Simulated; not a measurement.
# What goes wrong in a band-gap calculation: SiC (Moissanite)

A sound PBE run on SiC (Moissanite) is set beside faulty ones.

Program: an electronic-structure code. Level of theory: DFT, PBE, plane waves, PAW. Results are calculated unless marked as measured.

## Step 1: Starting point

Symmetry: P6_3mc, No. 186, hexagonal system. The conventional cell has a = 3.081 Å, b = 3.081 Å, c = 15.125 Å, α = 90.00°, β = 90.00°, γ = 120.00°. Si has 4 C at 1.88 to 1.90 Å nearest. Si has 4 C at 1.89 Å nearest. Nearest to Si lie 4 C at 1.89 Å. Nearest to C lie 4 Si at 1.88 to 1.89 Å. Nearest to C lie 4 Si at 1.89 Å. Nearest to C lie 4 Si at 1.89 to 1.90 Å. Farther neighbours are not listed.

As a file:

```cif
data_structure
_symmetry_space_group_name_H-M 'P6_3mc'
_symmetry_Int_Tables_number 186
_cell_length_a 3.0810
_cell_length_b 3.0810
_cell_length_c 15.1248
_cell_angle_alpha 90.000
_cell_angle_beta 90.000
_cell_angle_gamma 120.000
_cell_volume 124.34
loop_
_atom_site_label
_atom_site_type_symbol
_atom_site_symmetry_multiplicity
_atom_site_Wyckoff_symbol
_atom_site_fract_x
_atom_site_fract_y
_atom_site_fract_z
_atom_site_occupancy
Si1 Si 2 a 0.00000 0.00000 0.00000 1
Si2 Si 2 b 0.33333 0.66667 0.16640 1
Si3 Si 2 b 0.66667 0.33333 0.33290 1
C1 C 2 b 0.33333 0.66667 0.04120 1
C2 C 2 b 0.66667 0.33333 0.20800 1
C3 C 2 a 0.00000 0.00000 0.37460 1
```

The cell and positions come from the Crystallography Open Database and are kept as given unless a step says otherwise. The default PAW set here is soft_2. Its files were made with PBE.

## Step 2: The sound run: PBE bands

Levels along a band path, at the cheap level, show where the edges lie and whether the meshes to come will hold them.

File input.yaml:

```yaml
crystal:
  lattice:
    - [3.081, 0.0, 0.0]
    - [-1.5405, 2.6682242691, 0.0]
    - [0.0, 0.0, 15.1248]
  atoms:
    - { symbol: Si, position: [0.0, 0.0, 0.0] }
    - { symbol: Si, position: [0.0, 0.0, 0.5] }
    - { symbol: Si, position: [0.3333333333, 0.6666666667, 0.1664] }
    - { symbol: Si, position: [0.6666666667, 0.3333333333, 0.6664] }
    - { symbol: Si, position: [0.6666666667, 0.3333333333, 0.3329] }
    - { symbol: Si, position: [0.3333333333, 0.6666666667, 0.8329] }
    - { symbol: C, position: [0.3333333333, 0.6666666667, 0.0412] }
    - { symbol: C, position: [0.6666666667, 0.3333333333, 0.5412] }
    - { symbol: C, position: [0.6666666667, 0.3333333333, 0.208] }
    - { symbol: C, position: [0.3333333333, 0.6666666667, 0.708] }
    - { symbol: C, position: [0.0, 0.0, 0.3746] }
    - { symbol: C, position: [0.0, 0.0, 0.8746] }
kpoints:
  mp_grid: { grid: [12, 12, 2] }
  band_path:
    path:
      - [[0.0, 0.0, 0.0], [0.5, 0.0, 0.0], [0.33333333, 0.33333333, 0.0], [0.0, 0.0, 0.0], [0.0, 0.0, 0.5], [0.5, 0.0, 0.5], [0.33333333, 0.33333333, 0.5], [0.0, 0.0, 0.5]]
      - [[0.5, 0.0, 0.5], [0.5, 0.0, 0.0]]
      - [[0.33333333, 0.33333333, 0.5], [0.33333333, 0.33333333, 0.0]]
    npoints: 10
hamiltonian:
  xc: pbe
scf:
  occupations: { method: fermi_dirac, width: 0.02 }
  n_extra_bands: 8
output:
  eigenvalues: true
  write_density: true
  write_potential: true
  elf: true
  volumetric_format: npy
```

Started as:

```console
> dft run input.yaml --threads 3 --pin off --max-ram 92160MiB --backend cuda --events-out ev --progress --plain --runs-dir out --devices 1 --max-vram 13GiB
```

Numbers of over 12 decimals in the logs are rounded to 6 here.

Output:

```text
scf.n_extra_bands = 8 over 24 filled bands (N_el = 48.0): the run solves 32 bands
GPUs: using 1 of 1 available (devices: 1).
Engine: dft, x86_64-unknown-linux-gnu
Pseudopotentials: kind: paw
Pseudopotential: Si, paw, valence charge 4, recommended cutoff 420 eV (normal), Si.paw
Pseudopotential: C, paw, valence charge 4, recommended cutoff 420 eV (normal), C.paw
Functional definition: PBE
  parameter kappa = 0.804
  parameter beta = 0.066725
  exchange = pbe_x(kappa = kappa, mu = beta*pi^2/3)
  correlation = pbe_c(beta = beta)
device memory: the entry about to start is reckoned to put 3.2 GiB on a device that reports 39.4 GiB free (of which the cap on the GPU budget leaves the run 13.0 GiB)
GPU FFT provider: cuFFT
GPU libraries: cuBLAS 13.8.2, cuFFT 12.4.0, cuSOLVER 12.3.4
Crystal: 12 atoms, lattice volume = 124.338 Å³
Basis set: ecut = 420 eV, 2415 PW (Γ)
Bands: 32, of which v1, the nominal top of the filled ones, is band 24 counted from 1 (23 counted from 0)
Symmetry: 12 space group operations
Space group: P63mc (ITA 186), of the structure as read, at distance tolerance 5.0e-5 Å
k-points: 38 of 288
Non-local potential: Si, projectors of the file, l = 0: 2, l = 1: 2, l = 2: 2
Non-local potential: C, projectors of the file, l = 0: 2, l = 1: 2, l = 2: 1
PAW form: soft (Blöchl's): semilocal exchange-correlation on the pseudo side does not see the compensation charge
PAW one-centre angular grid: Si, 110 points (default); XC on 64 Gauss nodes
PAW one-centre angular grid: C, 110 points (default); XC on 64 Gauss nodes
Initial density: superposition of atomic densities (neutral atoms: chi_scale 0, normalization atom), corrected by the library's trained network
Initial wavefunctions: pseudopotential atomic-orbital guess
GPU buffer pool allocated for 62208 grid points (all kernels)
GPU transforms: local potential and band sums: pruned to the plane-wave sphere, on 24×24×108
Functional: x = pbe(κ = 0.804, μ = 0.219515), c = pbe(β = 0.066725)
SCF iter   1: F=—  HF=-5322.953446 eV  |F-HF|=—  |Δ(HF+E_count)|=         —  Δρ=2.66e-3  dr2=9.33e-3  ethr=1.77e-3  ⟨swp⟩=8.1  Hψ=6606  notcnv=0
preconditioner: auto → none  [insulator: Δε(μ)=1.988 eV  Ē_g=11.112 eV  σ=0.020 eV  W_gap=1.00  n_scr=10 (ndim 8)  ℏωp=23.1 eV  f_vac=0.000  D(μ)=0.00/eV (n_scr^D=0)  ε∞_Penn≈5.3]
SCF iter   2: F=—  HF=-5322.952920 eV  |F-HF|=—  |Δ(HF+E_count)|=   5.26e-4  Δρ=7.48e-4  dr2=2.89e-4  ethr=1.94e-5  ⟨swp⟩=2.2  Hψ=2418  notcnv=0  defer=114
SCF iter   3: F=—  HF=-5322.953163 eV  |F-HF|=—  |Δ(HF+E_count)|=   2.43e-4  Δρ=3.38e-4  dr2=5.60e-5  ethr=6.03e-7  ⟨swp⟩=2.7  Hψ=2086  notcnv=0  defer=114
SCF iter   4: F=—  HF=-5322.953268 eV  |F-HF|=—  |Δ(HF+E_count)|=   1.05e-4  Δρ=6.32e-5  dr2=1.48e-5  ethr=1.17e-7  ⟨swp⟩=2.0  Hψ=1990  notcnv=0  defer=114
SCF iter   5: F=—  HF=-5322.953266 eV  |F-HF|=—  |Δ(HF+E_count)|=   1.20e-6  Δρ=1.89e-5  dr2=2.66e-7  ethr=3.08e-8  ⟨swp⟩=2.0  Hψ=1718  notcnv=0  defer=114
SCF iter   6: F=-5322.953267 eV  HF=-5322.953267 eV  |F-HF|=7.33e-9  |Δ(HF+E_count)|=   5.42e-7  Δρ=3.20e-6  dr2=8.32e-9  ethr=2.08e-10  ⟨swp⟩=8.4  Hψ=3894  notcnv=0
SCF 1 converged in 6 iterations: F = -5322.953267 eV  dr2 = 8.32e-9
[...]
device memory: the entry about to start is reckoned to put 2.1 GiB on a device that reports 38.7 GiB free (of which the cap on the GPU budget leaves the run 13.0 GiB)
NSCF: frozen V_eff on 93 k-points
SCF converged after 6 iterations
Free energy (F): -5322.953267 eV
Harris-Foulkes:  -5322.953267 eV  (|F-HF|=7.33e-9)
Internal energy: -5322.953267 eV  (E = F + TS)
E sigma→0 (E₀):  -5322.953267 eV
Fermi energy:    10.514015 eV
--- Per-component energies (eV) ---
  E_band       = 171.398702
  E_kinetic    = 813.843116
  E_local      = -628.573019  (includes V_loc(G=0)·N_el)
  E_nonlocal   = 310.934011
  E_hartree    = 193.242765
  E_xc         = -632.905069
  E_vxc        = -656.074354  (∫ρ·V_xc dr)
  E_paw        = -3672.478255  (= ΣΔE_a)
  E_vpaw       = -55.216329  (= ΣTr[D̂ρ^β])
  E_aug_tail   = 0.000069  (compensation charges beyond the density's cutoff)
  E_ewald      = -1707.016885
  E_smearing   = -0.000000  (= −TS)
  E_closure    = -0.000000  (closes the sum)
  Σ components = -5322.953267   (vs F -5322.953267, Δ=0.00e0)
--- Band table (eV; the first three rows and the last of 38) ---
  k-point 0: bands = [... 20 lower, 9.2219, 9.4738, 9.5089, 9.5089, 14.6730, 14.8441, 15.2447, 15.7540, ... 4 higher]
  k-point 1: bands = [... 20 lower, 9.4142, 9.4142, 9.4142, 9.4142, 14.7400, 14.7400, 15.4779, 15.4779, ... 4 higher]
  k-point 2: bands = [... 20 lower, 9.0633, 9.1134, 9.3967, 9.4601, 14.9797, 15.1747, 15.4120, 15.8754, ... 4 higher]
  k-point 37: bands = [... 20 lower, 6.8856, 6.8856, 7.2487, 7.2487, 13.1844, 13.1844, 13.8231, 13.8231, ... 4 higher]
```

It took 11 s on 1 × NVIDIA H100 80GB HBM3 (shared by 6 runs) with 3 threads of AMD EPYC 7R13 (Zen 3), shared host; peak memory 0.95 GiB; 16 s of CPU time.

In the SCF lines HF is the Harris–Foulkes energy and dr2 the Hartree energy of the density residual, in eV; the loop may stop once dr2 is under the threshold and the program's other checks hold. Hψ counts applications of the Hamiltonian.

This step gave:

```yaml
filled_bands: 24
gap: 2.011 eV
valence_top_at: Γ
conduction_bottom_at: k = (0.500, 0.000, 0.200)
least_direct_gap: 3.120 eV
```

The gap is indirect, with the least direct gap 1.11 eV higher.

## Step 3: Faulty input 1

input.yaml, the sections that differ from step 2:

```yaml
kpoints:
  mp_grid: { grid: [12, 12, 2] }
  KSPACING: 0.2
scf:
  occupations: { method: fixed }
  n_extra_bands: 8
output:
  eigenvalues: true
# crystal, hamiltonian: as in step 2
```

Started as:

```console
> dft run input.yaml --threads 3 --pin off --max-ram 92160MiB --backend cpu --events-out ev --progress --plain --runs-dir out
```

Output:

```text
Error: YAML parse error: error: line 21 column 3: unknown field `KSPACING`, expected one of mp_grid, list, band_path, initial_grid, further_shifts
  --> <input>:21:3
   |
19 | kpoints:
20 |   mp_grid: { grid: [12, 12, 2] }
21 |   KSPACING: 0.2
   |   ^ unknown field `KSPACING`, expected one of mp_grid, list, band_path, initial_grid, further_shifts
22 | hamiltonian:
23 |   xc: pbe
   |
```

Elapsed: 0.04 s, on 3 threads; peak memory 0.026 GiB.

What is the fault?

The run ended with an error.

The program's message: “Error: YAML parse error: error: line 21 column 3: unknown field `KSPACING`, expected one of mp_grid, list, band_path, initial_grid, further_shifts”

The fault: a key or word of another program. The word belongs to another program; here the wavefunction cutoff is basis.ecutwfc, the mesh kpoints.mp_grid and the screened hybrid hse06.

## Step 4: Faulty input 2

input.yaml, as its differences from that of step 3:

```diff
@@ -19,4 +19,3 @@
 kpoints:
-  mp_grid: { grid: [12, 12, 2] }
-  KSPACING: 0.2
+  mp_grid: { grid: [3, 3, 3] }
 hamiltonian:
@@ -24,3 +23,3 @@
 scf:
-  occupations: { method: fixed }
+  occupations: { method: fermi_dirac, width: 0.02 }
   n_extra_bands: 8
```

Started as:

```console
> dft run input.yaml --threads 3 --pin off --max-ram 92160MiB --backend cuda --events-out ev --progress --plain --runs-dir out --devices 1 --max-vram 13GiB
```

Output:

```text
[...]
GPUs: using 1 of 1 available (devices: 1).
[...]
GPU FFT provider: cuFFT
GPU libraries: cuBLAS 13.8.2, cuFFT 12.4.0, cuSOLVER 12.3.4
Crystal: 12 atoms, lattice volume = 124.338 Å³
Basis set: ecut = 420 eV, 2415 PW (Γ)
Bands: 32, of which v1, the nominal top of the filled ones, is band 24 counted from 1 (23 counted from 0)
[... 1 set-up line left out ...]
[...]
k-points: 6 of 27 (time reversal used)
[...]
GPU buffer pool allocated for 62208 grid points (all kernels)
[...]
SCF iter   1: F=—  HF=-5321.444623 eV  |F-HF|=—  |Δ(HF+E_count)|=         —  Δρ=5.69e-3  dr2=2.88e-2  ethr=1.77e-3  ⟨swp⟩=8.2  Hψ=1008  notcnv=0
[...]
SCF iter   6: F=-5321.439540 eV  HF=-5321.439540 eV  |F-HF|=6.06e-9  |Δ(HF+E_count)|=   4.91e-7  Δρ=7.67e-6  dr2=5.95e-8  ethr=2.08e-10  ⟨swp⟩=8.0  Hψ=723  notcnv=0
SCF 1 converged in 6 iterations: F = -5321.439540 eV  dr2 = 5.95e-8
[...]
SCF converged after 6 iterations
Free energy (F): -5321.439540 eV
[...]
Internal energy: -5321.439540 eV  (E = F + TS)
E sigma→0 (E₀):  -5321.439540 eV
Fermi energy:    10.955368 eV
[...]
--- Band table (eV; the first three rows and the last of 6) ---
  k-point 0: bands = [... 20 lower, 9.3056, 9.5593, 9.5947, 9.5947, 14.7082, 14.8768, 15.2839, 15.7915, ... 4 higher]
  k-point 1: bands = [... 20 lower, 9.4316, 9.4316, 9.5508, 9.5508, 14.7388, 14.8181, 15.4022, 15.6360, ... 4 higher]
  k-point 2: bands = [... 20 lower, 8.0552, 8.1391, 8.5067, 8.7593, 12.3408, 12.4298, 13.2788, 13.8624, ... 4 higher]
  k-point 5: bands = [... 20 lower, 6.7092, 7.1649, 7.3674, 7.3674, 13.1593, 13.1593, 13.5543, 14.1883, ... 4 higher]
```

The job ended after 8.9 s (1 × NVIDIA H100 80GB HBM3 (shared by 6 runs) with 3 threads; peak memory 0.91 GiB; 4.6 s of CPU time).

It printed:

| Item | Value |
| --- | --- |
| Fermi energy | 10.96 eV |
| gap | 2.746 eV |
| least direct gap | 3.581 eV |

**Question.** What is the fault?

The run ended normally, though the input holds a fault or crude settings.

The fault: gap read off a coarse mesh, no band path. The gap is then the least over a few points, which may miss the edges; the density is rough too. The gap by band count reads 2.75 eV against 2.01 eV.

## Step 5: Outcome

* sound run: gap 2.01 eV
* a key or word of another program: refused
* gap read off a coarse mesh, no band path: converged, gap 2.75 eV

**Reading.** 1 of the 2 faulty inputs ran to the end and printed a gap: a normal exit is no proof of a sound input, and warnings, forces and pressure in the log are worth a look.

[Paths, hosts, dates, memory and timing lines, banners, echoed tables and standing remarks are left out of the program output.]

[Logs are printed without paths, hosts, clocks, repeated set-up lines and the standing remarks that a program may print on its own settings, such as how far it seeks lower states.]

[Runs of the session that timed out or met a known fault of the program may be left out.]

[Cells called generated may have been cut or substituted from an entry of the Crystallography Open Database or the Materials Project.]

[Hosts, paths, dates, database ids (printed as entryN), source tags and the programs' standing remarks are cut or masked in the printed files.]
